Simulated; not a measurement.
## Charge state 0 of C_Mg in MgO (Fm-3m)

How does the lattice of MgO (Fm-3m) respond to C_Mg at charge 0, and which states lie at the filling edge? The model is a cell of 54 host atoms with 1 Mg taken out and 1 C put in.

Method: plane-wave PAW DFT, r2SCAN; relaxation and single points of a defect supercell.

## 1. The starting structure

The cell holds 54 atoms: 26 Mg, 27 O and 1 C. Its edges and angles: a = 8.925 Å, b = 8.925 Å, c = 8.925 Å, α = 60.0°, β = 60.0°, γ = 60.0°. It derives from MgO (space group Fm-3m). Nearest the centre at fractional (0.667, 0.667, 0.333): C51 at 0.00 Å, O28 at 2.10 Å, O44 at 2.10 Å, O32 at 2.10 Å, O34 at 2.10 Å, O46 at 2.10 Å, O50 at 2.10 Å, Mg9 at 2.98 Å.

Structure file:

```xyz
54
Lattice="0.0000 6.3112 6.3112 6.3112 0.0000 6.3112 6.3112 6.3112 0.0000" Properties=species:S:1:pos:R:3 pbc="T T T"
Mg    0.0000    0.0000    0.0000
O     2.1037    2.1037    2.1037
Mg    2.1037    2.1037    0.0000
O     4.2075    4.2075    2.1037
Mg    4.2075    4.2075    0.0000
O     6.3112    6.3112    2.1037
Mg    2.1037    0.0000    2.1037
O     4.2075    2.1037    4.2075
Mg    4.2075    2.1037    2.1037
O     6.3112    4.2075    4.2075
Mg    6.3112    4.2075    2.1037
O     8.4150    6.3112    4.2075
Mg    4.2075    0.0000    4.2075
O     6.3112    2.1037    6.3112
Mg    6.3112    2.1037    4.2075
O     8.4150    4.2075    6.3112
Mg    8.4150    4.2075    4.2075
O    10.5187    6.3112    6.3112
Mg    0.0000    2.1037    2.1037
O     2.1037    4.2075    4.2075
Mg    2.1037    4.2075    2.1037
O     4.2075    6.3112    4.2075
Mg    4.2075    6.3112    2.1037
O     6.3112    8.4150    4.2075
Mg    2.1037    2.1037    4.2075
O     4.2075    4.2075    6.3112
Mg    4.2075    4.2075    4.2075
O     6.3112    6.3112    6.3112
Mg    6.3112    6.3112    4.2075
O     8.4150    8.4150    6.3112
Mg    4.2075    2.1037    6.3112
O     6.3112    4.2075    8.4150
Mg    6.3112    4.2075    6.3112
O     8.4150    6.3112    8.4150
Mg    8.4150    6.3112    6.3112
O    10.5187    8.4150    8.4150
Mg    0.0000    4.2075    4.2075
O     2.1037    6.3112    6.3112
Mg    2.1037    6.3112    4.2075
O     4.2075    8.4150    6.3112
Mg    4.2075    8.4150    4.2075
O     6.3112   10.5187    6.3112
Mg    2.1037    4.2075    6.3112
O     4.2075    6.3112    8.4150
Mg    4.2075    6.3112    6.3112
O     6.3112    8.4150    8.4150
Mg    6.3112    8.4150    6.3112
O     8.4150   10.5187    8.4150
Mg    4.2075    4.2075    8.4150
O     6.3112    6.3112   10.5187
C     6.3112    6.3112    8.4150
O     8.4150    8.4150   10.5187
Mg    8.4150    8.4150    8.4150
O    10.5187   10.5187   10.5187
```

Screening for the image-charge correction: ε∞ = 3.24, ε0 = 10.37, from a response run on this crystal (DFPT, PBEsol) at that run's own cell.

The cell's shortest repeat is 8.9 Å.

## 2. Relaxation, r2SCAN

Random displacements of about 0.05 Å break the site symmetry at the start, so that the relaxation can reach a distorted minimum if there is one. Forces are taken at one point at (¼, ¼, ¼).

Contents of q0.relax/input.yaml:

```yaml
crystal:
  lattice:
    - [0.0, 2.10374764, 2.10374764]
    - [2.10374764, 0.0, 2.10374764]
    - [2.10374764, 2.10374764, 0.0]
  atoms:
    - { symbol: Mg, position: [0.0, 0.0, 0.0] }
    - { symbol: O, position: [0.5, 0.5, 0.5] }
  supercell: [3, 3, 3]
  defects: [{ substitution: { at: 50, symbol: C } }]
basis:
  ecutwfc: 500
  xc_grid: 2
hamiltonian:
  xc: r2scan
  pseudopotentials: { kind: paw, paw: { folder: soft_1 } }
kpoints:
  mp_grid: { grid: [1, 1, 1], shift: [0.25, 0.25, 0.25] }
scf:
  occupations: { method: fixed }
  max_iter: 80
output:
  forces: true
  charged_corrections: { epsilon: 3.24, static_epsilon: 10.37 }
relax:
  f_tol: 0.02
  max_steps: 80
  random_displacement: { amplitude: 0.05, seed: 2439 }
checkpoint:
  write: "../q0.relax.run"
  compress: false
  write_wavefunctions: true
  write_every: 100000
```

Started as:

```console
$ dft run input.yaml --threads 4 --pin off --max-ram 7536MiB --backend cpu --events-out ev --progress --plain --runs-dir out
```

Numbers of over 12 decimals in the logs are rounded to 6 here.

Log:

```text
[... repeated set-up lines and file paths are left out, and long positions are rounded to six places ...]
Engine: dft, aarch64-unknown-linux-gnu
Pseudopotentials: kind: paw
Pseudopotential: Mg, paw, valence charge 10, recommended cutoff 500 eV (meta_gga), soft_1/Mg.paw
Pseudopotential: O, paw, valence charge 6, recommended cutoff 500 eV (meta_gga), soft_1/O.paw
Pseudopotential: C, paw, valence charge 4, recommended cutoff 500 eV (meta_gga), soft_1/C.paw
Functional definition: r2SCAN
  parameter k0 = 0.174
  parameter k1 = 0.065
  parameter a1 = 4.9479
  exchange = r2scan_x(k0 = k0, k1 = k1, a1 = a1)
  correlation = r2scan_c
Crystal: 54 atoms, lattice volume = 502.776 Å³
Basis set: ecut = 500 eV, 12675 PW (Γ), exchange–correlation on 144×144×144 points (8 copies of the dense FFT grid, shifted against one another)
Bands: 267, of which v1, the nominal top of the filled ones, is band 213 counted from 1 (212 counted from 0)
Symmetry: 1 space group operations
k-points: 1
Non-local potential: Mg, projectors of the file, l = 0: 3, l = 1: 2, l = 2: 1
Non-local potential: O, projectors of the file, l = 0: 2, l = 1: 2, l = 2: 1
Non-local potential: C, projectors of the file, l = 0: 2, l = 1: 2, l = 2: 1
PAW form: soft (Blöchl's): semilocal exchange-correlation on the pseudo side does not see the compensation charge
PAW frozen core: Mg, regenerated for the run's functional (the file was generated under x = pbe(κ = 0.804, μ = 0.219515), c = pbe(β = 0.066725))
PAW frozen core: O, regenerated for the run's functional (the file was generated under x = pbe(κ = 0.804, μ = 0.219515), c = pbe(β = 0.066725))
PAW frozen core: C, regenerated for the run's functional (the file was generated under x = pbe(κ = 0.804, μ = 0.219515), c = pbe(β = 0.066725))
PAW one-centre angular grid: Mg, 302 points (default); XC on 224 Gauss nodes
PAW one-centre angular grid: O, 302 points (default); XC on 160 Gauss nodes
PAW one-centre angular grid: C, 302 points (default); XC on 219 of its mesh's 2255 points in the sphere
Initial density: superposition of atomic densities (chi_scale 0.1, normalization cell, long waves kept (reshape's long-wave potential 0.28 eV rms))
Initial wavefunctions: pseudopotential atomic-orbital guess
Functional: x = r2scan, c = r2scan; τ floored in thin density (d = 2e-4 eV/Å³)
SCF iter   1: F=—  HF=-65759.897292 eV  |F-HF|=—  |Δ(HF+E_count)|=         —  Δρ=8.36e-2  dr2=3.02e1  dr2_τ=2.29e0  ethr=3.10e-3  ⟨swp⟩=4.0  Hψ=767  notcnv=0  defer=52
preconditioner: auto → Resta (q_TF=auto, 2.654 Å⁻¹)  ε∞=3.1  [insulator: Δε(μ)=2.591 eV  Ē_g=16.875 eV  n_scr=168 (ndim 8)  ℏωp=24.5 eV  f_vac=0.000  ε∞_Penn≈3.1]
SCF iter   2: F=—  HF=-65763.358466 eV  |F-HF|=—  |Δ(HF+E_count)|=    3.46e0  Δρ=4.12e-2  dr2=5.88e0  dr2_τ=3.28e-1  ethr=3.10e-3  ⟨swp⟩=4.0  Hψ=479  notcnv=0  defer=51
SCF iter   3: F=—  HF=-65766.480319 eV  |F-HF|=—  |Δ(HF+E_count)|=    3.12e0  Δρ=1.15e-2  dr2=4.57e-1  dr2_τ=3.30e-2  ethr=1.38e-3  ⟨swp⟩=4.0  Hψ=475  notcnv=0  defer=51
SCF iter   4: F=—  HF=-65766.833489 eV  |F-HF|=—  |Δ(HF+E_count)|=   3.53e-1  Δρ=3.91e-3  dr2=7.26e-2  dr2_τ=7.30e-3  ethr=1.07e-4  ⟨swp⟩=3.0  Hψ=372  notcnv=0  defer=52
SCF iter   5: F=—  HF=-65766.821959 eV  |F-HF|=—  |Δ(HF+E_count)|=   1.15e-2  Δρ=1.13e-3  dr2=3.56e-3  dr2_τ=4.24e-4  ethr=1.71e-5  ⟨swp⟩=3.0  Hψ=327  notcnv=0  defer=52
SCF iter   6: F=—  HF=-65766.825834 eV  |F-HF|=—  |Δ(HF+E_count)|=   3.88e-3  Δρ=4.40e-4  dr2=1.04e-3  dr2_τ=9.83e-5  ethr=8.35e-7  ⟨swp⟩=2.0  Hψ=328  notcnv=0  defer=52
SCF iter   7: F=—  HF=-65766.825804 eV  |F-HF|=—  |Δ(HF+E_count)|=   3.06e-5  Δρ=1.71e-4  dr2=1.18e-4  dr2_τ=1.29e-5  ethr=2.44e-7  ⟨swp⟩=2.0  Hψ=321  notcnv=0  defer=52
SCF iter   8: F=-65766.825817 eV  HF=-65766.825816 eV  |F-HF|=7.15e-7  |Δ(HF+E_count)|=   1.25e-5  Δρ=3.98e-5  dr2=5.48e-6  dr2_τ=9.11e-7  ethr=2.35e-9  ⟨swp⟩=2.0  Hψ=810  notcnv=0
SCF 1 converged in 8 iterations: F = -65766.825817 eV  dr2 = 5.48e-6
  greatest PAW one-centre occupation: 1.000 electrons in one spin orbital (limit 2), on the Mg atom at site 18 (counted from 0), in its partial waves of l = 0
relax step   1: F+E_penalty+E_count = -65766.82581715 eV  Δ(F+E_penalty+E_count) = +0.000e0 eV  max|allowed force component| = 9.341e-1 eV/Å  Δτ_max = 0.0000 Å  (8 SCF iters, dr2 threshold 1.00e-5 eV, accepted)
[... the SCF cycles and remarks between the steps are left out from here to the last step ...]
relax step   2: F+E_penalty+E_count = -65767.38137695 eV  Δ(F+E_penalty+E_count) = -5.556e-1 eV  max|allowed force component| = 5.413e-1 eV/Å  Δτ_max = 0.0479 Å  (6 SCF iters, dr2 threshold 5.45e-5 eV, accepted)
relax step   3: F+E_penalty+E_count = -65767.62272577 eV  Δ(F+E_penalty+E_count) = -2.413e-1 eV  max|allowed force component| = 5.122e-1 eV/Å  Δτ_max = 0.0411 Å  (6 SCF iters, dr2 threshold 1.83e-5 eV, accepted)
relax step   4: F+E_penalty+E_count = -65767.78050289 eV  Δ(F+E_penalty+E_count) = -1.578e-1 eV  max|allowed force component| = 9.831e-1 eV/Å  Δτ_max = 0.0857 Å  (6 SCF iters, dr2 threshold 8.81e-5 eV, accepted)
relax step   5: F+E_penalty+E_count = -65768.20780730 eV  Δ(F+E_penalty+E_count) = -4.273e-1 eV  max|allowed force component| = 1.967e0 eV/Å  Δτ_max = 0.1955 Å  (7 SCF iters, dr2 threshold 1.00e-4 eV, accepted)
relax step   6: F+E_penalty+E_count = -65768.46283935 eV  Δ(F+E_penalty+E_count) = -2.550e-1 eV  max|allowed force component| = 2.103e0 eV/Å  Δτ_max = 0.0630 Å  (6 SCF iters, dr2 threshold 1.00e-4 eV, accepted)
relax step   7: F+E_penalty+E_count = -65768.73883712 eV  Δ(F+E_penalty+E_count) = -2.760e-1 eV  max|allowed force component| = 5.378e0 eV/Å  Δτ_max = 0.1949 Å  (7 SCF iters, dr2 threshold 1.00e-4 eV, accepted)
relax step   8: F+E_penalty+E_count = -65769.01712351 eV  Δ(F+E_penalty+E_count) = -2.783e-1 eV  max|allowed force component| = 1.917e0 eV/Å  Δτ_max = 0.1147 Å  (6 SCF iters, dr2 threshold 1.00e-4 eV, accepted)
relax step   9: F+E_penalty+E_count = -65769.19405665 eV  Δ(F+E_penalty+E_count) = -1.769e-1 eV  max|allowed force component| = 8.511e-1 eV/Å  Δτ_max = 0.2000 Å  (7 SCF iters, dr2 threshold 1.00e-4 eV, accepted)
relax step  10: F+E_penalty+E_count = -65769.22426657 eV  Δ(F+E_penalty+E_count) = -3.021e-2 eV  max|allowed force component| = 6.604e-2 eV/Å  Δτ_max = 0.0850 Å  (5 SCF iters, dr2 threshold 9.21e-5 eV, accepted)
relax step  11: F+E_penalty+E_count = -65769.22424054 eV  Δ(F+E_penalty+E_count) = +2.603e-5 eV  max|allowed force component| = 6.302e-2 eV/Å  Δτ_max = 0.0332 Å  (7 SCF iters, rejected (line search))
relax step  12: F+E_penalty+E_count = -65769.22427377 eV  Δ(F+E_penalty+E_count) = -7.194e-6 eV  max|allowed force component| = 6.516e-2 eV/Å  Δτ_max = 0.0000 Å  (7 SCF iters, accepted)
relax step  13: F+E_penalty+E_count = -65769.22421261 eV  Δ(F+E_penalty+E_count) = +6.116e-5 eV  max|allowed force component| = 6.257e-2 eV/Å  Δτ_max = 0.0334 Å  (7 SCF iters, rejected (line search))
relax step  14: F+E_penalty+E_count = -65769.22406559 eV  Δ(F+E_penalty+E_count) = +2.082e-4 eV  max|allowed force component| = 2.095e-1 eV/Å  Δτ_max = 0.0125 Å  (7 SCF iters, rejected (line search))
relax step  15: F+E_penalty+E_count = -65769.22490727 eV  Δ(F+E_penalty+E_count) = -6.335e-4 eV  max|allowed force component| = 3.679e-2 eV/Å  Δτ_max = 0.0061 Å  (6 SCF iters, accepted)
relax step  16: F+E_penalty+E_count = -65769.22502234 eV  Δ(F+E_penalty+E_count) = -1.151e-4 eV  max|allowed force component| = 3.527e-2 eV/Å  Δτ_max = 0.0136 Å  (6 SCF iters, dr2 threshold 4.32e-7 eV, accepted)
SCF iter   1: F=—  HF=-65769.224150 eV  |F-HF|=—  |Δ(HF+E_count)|=         —  Δρ=4.35e-4  dr2=6.40e-4  dr2_τ=2.62e-3  ethr=1.51e-6  ⟨swp⟩=5.0  Hψ=554  notcnv=0  defer=52
SCF iter   2: F=—  HF=-65769.224500 eV  |F-HF|=—  |Δ(HF+E_count)|=   3.50e-4  Δρ=2.38e-4  dr2=1.12e-4  dr2_τ=1.64e-5  ethr=1.50e-7  ⟨swp⟩=3.0  Hψ=396  notcnv=0  defer=52
SCF iter   3: F=—  HF=-65769.224510 eV  |F-HF|=—  |Δ(HF+E_count)|=   9.64e-6  Δρ=1.03e-4  dr2=2.62e-5  dr2_τ=2.22e-6  ethr=2.64e-8  ⟨swp⟩=2.0  Hψ=326  notcnv=0  defer=50
SCF iter   4: F=—  HF=-65769.225099 eV  |F-HF|=—  |Δ(HF+E_count)|=   5.90e-4  Δρ=1.66e-5  dr2=8.33e-7  dr2_τ=1.10e-7  ethr=6.16e-9  ⟨swp⟩=2.0  Hψ=430  notcnv=0  defer=50
SCF iter   5: F=—  HF=-65769.225099 eV  |F-HF|=—  |Δ(HF+E_count)|=   2.10e-7  Δρ=7.01e-6  dr2=1.82e-7  dr2_τ=2.59e-8  ethr=2.35e-11  ⟨swp⟩=5.0  Hψ=915  notcnv=0
SCF iter   6: F=-65769.225099 eV  HF=-65769.225099 eV  |F-HF|=1.31e-9  |Δ(HF+E_count)|=   5.01e-9  Δρ=2.28e-6  dr2=1.72e-8  dr2_τ=2.82e-9  ethr=2.35e-11  ⟨swp⟩=4.0  Hψ=802  notcnv=0
SCF 17 converged in 6 iterations: F = -65769.225099 eV  dr2 = 1.72e-8
relax step  17: F+E_penalty+E_count = -65769.22509931 eV  Δ(F+E_penalty+E_count) = -7.697e-5 eV  max|allowed force component| = 1.146e-2 eV/Å  Δτ_max = 0.0073 Å  (6 SCF iters, accepted)
NSCF: frozen V_eff on 1 k-points
the band table was solved once a step of the walk had ended and its energy, with any forces and stress, was formed, with the checks that follow a solve (1133 applications of the Hamiltonian). They found nothing against the state; [...]
iter 1 solved again at ethr=4.02e-12 eV; its pass at ethr=3.10e-3 eV (dr2=1.71e-8 eV) is discarded
SCF iter   1: F=—  HF=-65769.225099 eV  |F-HF|=—  |Δ(HF+E_count)|=         —  Δρ=2.28e-6  dr2=1.72e-8  dr2_τ=2.82e-9  ethr=4.02e-12  ⟨swp⟩=1.0  Hψ=745  notcnv=0
SCF iter   2: F=-65769.225099 eV  HF=-65769.225099 eV  |F-HF|=1.96e-9  |Δ(HF+E_count)|=   2.07e-9  Δρ=9.67e-7  dr2=3.15e-9  dr2_τ=4.27e-10  ethr=4.02e-12  ⟨swp⟩=4.0  Hψ=621  notcnv=0
SCF 18 converged in 2 iterations: F = -65769.225099 eV  dr2 = 3.15e-9
NSCF: frozen V_eff on 1 k-points
the band table was solved once a step of the walk had ended and its energy, with any forces and stress, was formed, with the checks that follow a solve (793 applications of the Hamiltonian). They found nothing against the state; [...]
SCF converged after 2 iterations
Free energy (F): -65769.225099 eV
Harris-Foulkes:  -65769.225099 eV  (|F-HF|=1.96e-9)
Internal energy: -65769.225099 eV  (E = F + TS)
E sigma→0 (E₀):  -65769.225099 eV
Fermi energy:    8.446600 eV
--- Per-component energies (eV) ---
  E_band       = -8189.436353
  E_kinetic    = 6610.047143
  E_local      = -45049.708666  (includes V_loc(G=0)·N_el)
  E_nonlocal   = 6493.925020
  E_hartree    = 15050.825931
  E_xc         = -2681.432009
  E_vxc        = -3859.865264  (∫ρ·V_xc dr)
  E_paw        = -12464.864545  (= ΣΔE_a)
  E_vpaw       = -2731.728194  (= ΣTr[D̂ρ^β])
  E_aug_tail   = 0.007004  (compensation charges beyond the density's cutoff)
  E_vtau       = 246.234623  (kinetic-family band-sum trace: ∫τ·v_τ [+ j·A + Jᵃ·Aᵃ] dr)
  E_ewald      = -33726.456383
  E_core_change = -1.568594  (= ΣΔE_core)
  E_smearing   = -0.000000  (= −TS)
  E_closure    = 0.000000  (closes the sum)
  Σ components = -65769.225099   (vs F -65769.225099, Δ=0.00e0)
--- Forces (eV/Å), atoms counted from 1 ---
  atom   1  Mg     0.00005890    -0.00234088    -0.00449338
  atom   2  O     -0.00099889    -0.00108375    -0.00144647
  [... 25 atoms left out ...]
  atom  28  O      0.00009385     0.00038009    -0.00398569
  [... 3 atoms left out ...]
  atom  32  O      0.00018952    -0.00693860    -0.00016791
  [... 1 atom left out ...]
  atom  34  O      0.00600999     0.00115739    -0.00056362
  atom  35  Mg    -0.00545375    -0.00107259     0.00253641
  [... 8 atoms left out ...]
  atom  44  O     -0.00616948     0.00079194     0.00061716
  [... 1 atom left out ...]
  atom  46  O      0.00164188     0.00579685    -0.00641203
  atom  47  Mg    -0.00106086    -0.00453825     0.00407945
  [... 2 atoms left out ...]
  atom  50  O     -0.00044878     0.00133344     0.01122181
  atom  51  C     -0.00025752    -0.00177326    -0.00420881
  [... 1 atom left out ...]
  atom  53  Mg    -0.00372778    -0.00268961     0.00024890
  [... 1 atom left out ...]
  max |Σ_I F_I| component: 1.20e-2 eV/Å
--- Band table (eV) ---
  k-point 0: bands = ["-67.7570", "-67.6500", "-67.6494", "-67.6441", [... 259 left out ...] "21.0874", "21.1885", "21.1998", "21.2522"]
--- Relaxed structure (17 steps of the walk, 14 accepted, 0 SCFs on fresh bases) ---
  F+E_penalty+E_count = -65769.22509931 eV   max|allowed force component| = 1.146e-2 eV/Å
  atoms:
    - { symbol: Mg, position: [0.000985, 0.002126, -0.001880] }
    - { symbol: O, position: [0.168391, 0.164403, 0.164988] }
    [... 25 atoms left out ...]
    - { symbol: O, position: [0.491587, 0.487416, 0.512787] }
    [... 3 atoms left out ...]
    - { symbol: O, position: [0.488480, 0.844465, 0.155864] }
    [... 1 atom left out ...]
    - { symbol: O, position: [0.491043, 0.841667, 0.513470] }
    - { symbol: Mg, position: [0.335952, 0.667066, 0.663557] }
    [... 8 atoms left out ...]
    - { symbol: O, position: [0.845384, 0.487440, 0.158992] }
    [... 1 atom left out ...]
    - { symbol: O, position: [0.803259, 0.527250, 0.470233] }
    - { symbol: Mg, position: [0.653257, 0.322219, 0.677892] }
    [... 2 atoms left out ...]
    - { symbol: O, position: [0.846053, 0.841613, 0.158463] }
    - { symbol: C, position: [0.704884, 0.625770, 0.371877] }
    [... 1 atom left out ...]
    - { symbol: Mg, position: [0.652872, 0.679910, 0.677640] }
    [... 1 atom left out ...]
```

It took 3.2 min on 4 threads of Arm Neoverse V1, shared host; peak memory 1.5 GiB.

The steps of the relaxation:

```
step  energy less that of the first step (eV)  largest force component (eV/Å)
   1                                   0.0000                          0.9341
   2                                  -0.5556                          0.5413
   3                                  -0.7969                          0.5122
   4                                  -0.9547                          0.9831
   5                                  -1.3820                          1.9667
   6                                  -1.6370                          2.1030
   7                                  -1.9130                          5.3783
   8                                  -2.1913                          1.9174
   9                                  -2.3682                          0.8511
  10                                  -2.3984                          0.0660
  11                                  -2.3984                          0.0630
  12                                  -2.3985                          0.0652
  13                                  -2.3984                          0.0626
  14                                  -2.3982                          0.2095
  15                                  -2.3991                          0.0368
  16                                  -2.3992                          0.0353
  17                                  -2.3993                          0.0115
```

Relaxation steps 11, 13, 14 were tried and not accepted.

The atoms that moved most (Å, from the sites as typed, ahead of the random displacement, the mean shift of all atoms taken out):

| atom | dx | dy | dz | length |
| --- | --- | --- | --- | --- |
| C51 | -0.016 | 0.483 | -0.013 | 0.483 |
| O46 | -0.017 | -0.380 | -0.014 | 0.380 |
| Mg15 | 0.000 | -0.020 | 0.152 | 0.153 |
| Mg53 | 0.152 | -0.020 | 0.000 | 0.153 |
| Mg9 | -0.151 | -0.016 | 0.000 | 0.152 |
| Mg47 | 0.000 | -0.016 | -0.151 | 0.152 |
| O32 | 0.001 | -0.143 | 0.001 | 0.143 |
| O34 | 0.137 | 0.027 | 0.000 | 0.139 |

The largest force component ends at 0.0115 eV/Å, within the tolerance of 0.02 eV/Å. The energy fell by 2.40 eV, counted from the randomly displaced start.

Neighbours of C51 at the end:

```csv
atom,distance (Å)
O46,1.242
O44,2.263
O28,2.266
O50,2.299
O34,2.302
O32,2.729
Mg9,2.755
Mg47,2.757
Mg15,2.777
Mg53,2.779
```

Among the atoms that came to bonding distance: O46–C51 1.24 Å (from 2.10).

[end of part 1 of 2]

[Logs are printed without paths, hosts, clocks, repeated set-up lines and the standing remarks that a program may print on its own settings, such as how far it seeks lower states.]

[Hosts, paths, dates, database ids (printed as entryN), source tags and the programs' standing remarks are cut or masked in the printed files.]

[A defect's name tells the site on which it was built; relaxed atoms can leave that site.]

[For some hosts the program warned that the k-mesh of the response run may be too coarse for force constants and the static dielectric constant; such warnings are not shown here.]
